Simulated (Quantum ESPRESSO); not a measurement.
# CoSi2: vibrational entropy S against temperature, fitted and tested on a withheld row

The database entry behind the starting cell differs from later determinations by our own check (0.1 to 0.3 % short, probably kX units), so it need not match the best structure at ambient conditions.

System: CoSi2, 1 Co and 2 Si in the cell, space group Fm-3m. Cell as run: a = 3.788, b = 3.788, c = 3.788 Å, angles 60.0, 60.0, 60.0°, 3 atoms. From the study “CoSi2 (Fm-3m): from the cell to the phonon bands”.

Method: DFT PBE, scalar-relativistic, plane waves, GBRV ultrasoft pseudopotentials (Quantum ESPRESSO 7.5). Settings shared by all rows: cutoff 45 Ry, 12×12×12 k-mesh, Marzari-Vanderbilt occupations, smearing width 0.02 Ry, 3×3×3 q-mesh, acoustic sum rule “crystal”, DOS mesh 15×15×15. This run has no spin polarisation, although Co can carry a moment. These are harmonic frequencies at zero temperature: anharmonic shifts and linewidths and thermal expansion are left out. The runs are without spin polarisation, although the cell has an odd electron count or an open d or f shell, so a magnetic state was not tested.

Harmonic thermodynamic functions per atom, summed over the density of states scaled to three modes an atom; melting is ignored.

Computed values, one withheld:

```
temperature (K)  vibrational entropy S (J/mol-atom/K)
              0                                  0.00
             50                                  0.73
            100                                  4.01
            200                                 13.25
            300                                 21.25
            400                                 27.62
            500                                 32.80
            600                                 37.13
            700                                     ?
            800                                 44.09
            900                                 46.97
           1000                                 49.55
```

What vibrational entropy S should the row at temperature = 700 K hold? Fit a suitable law to the other rows.

**Law.** At high temperature the harmonic entropy is S = 3R [ln(T/θ₀) + 1] + b/T², with kθ₀ the geometric mean of ħω, so S − 3R ln T is a straight line in 1/T² (3R = 24.943 J/(mol K), T in K). Only rows from 300 K up are used. In symbols, S − 3R ln T = c0 + c1 (10⁴/T²), with vibrational entropy S in J/mol-atom/K.

**Fit.** Least squares on 7 rows: the means are 0.0399084 for 10⁴/T² and -122.228 for S − 3R ln T; the sums about the means are Sxx = 0.00797109 and Sxy = 0.13642. So c1 = Sxy/Sxx = 17.1144 and c0 = -122.228 − c1 × 0.0399084 = -122.911.

```
temperature (K)    10⁴/T²  S − 3R ln T  computed     fit  computed − fit
            300   0.11111    -121.0217     21.25  21.262          -0.012
            400    0.0625    -121.8275     27.62  27.606           0.014
            500      0.04    -122.2135     32.80  32.787           0.013
            600  0.027778    -122.4312     37.13  37.126           0.004
            800  0.015625    -122.6469     44.09  44.093          -0.003
            900  0.012346    -122.7049     46.97  46.975          -0.005
           1000      0.01    -122.7529     49.55  49.563          -0.013
```

The intercept is 3R (1 − ln θ₀), so θ₀ = exp(1 − c0/3R) = 375 K, or 261 cm⁻¹.

**Prediction.** At temperature = 700 K, 10⁴/T² = 0.020408, the fit gives S − 3R ln T = -122.5617, so the law predicts 40.844 J/mol-atom/K. The computed value is 40.84 J/mol-atom/K, within one unit of its last digit of the prediction. The row lies between fitted rows, so this is an interpolation.

Wall times in the study that this comes from, which may hold more runs than are used here (PBE, CoSi2, 3 atoms, k-mesh 12×12×12, cutoff 45 Ry, q-mesh 3×3×3), on shared hosts:

| program | run | hardware | wall time |
| --- | --- | --- | --- |
| Quantum ESPRESSO's ph.x | phonons by linear response | 4 MPI ranks of Arm Neoverse V1 | 74 min |
| Quantum ESPRESSO's matdyn.x | phonon density of states, Eliashberg function | 1 thread of Arm Neoverse V1 | 30 s |

Each time is that of one step. Some steps read the files of earlier runs, which need not all be listed here.

[Host names and launcher messages were left out of these logs when they were recorded.]

[Logs are printed without paths, hosts, clocks, repeated set-up lines and the standing remarks that a program may print on its own settings, such as how far it seeks lower states.]

[Hosts, paths, dates, database ids (printed as entryN), source tags and the programs' standing remarks are cut or masked in the printed files.]
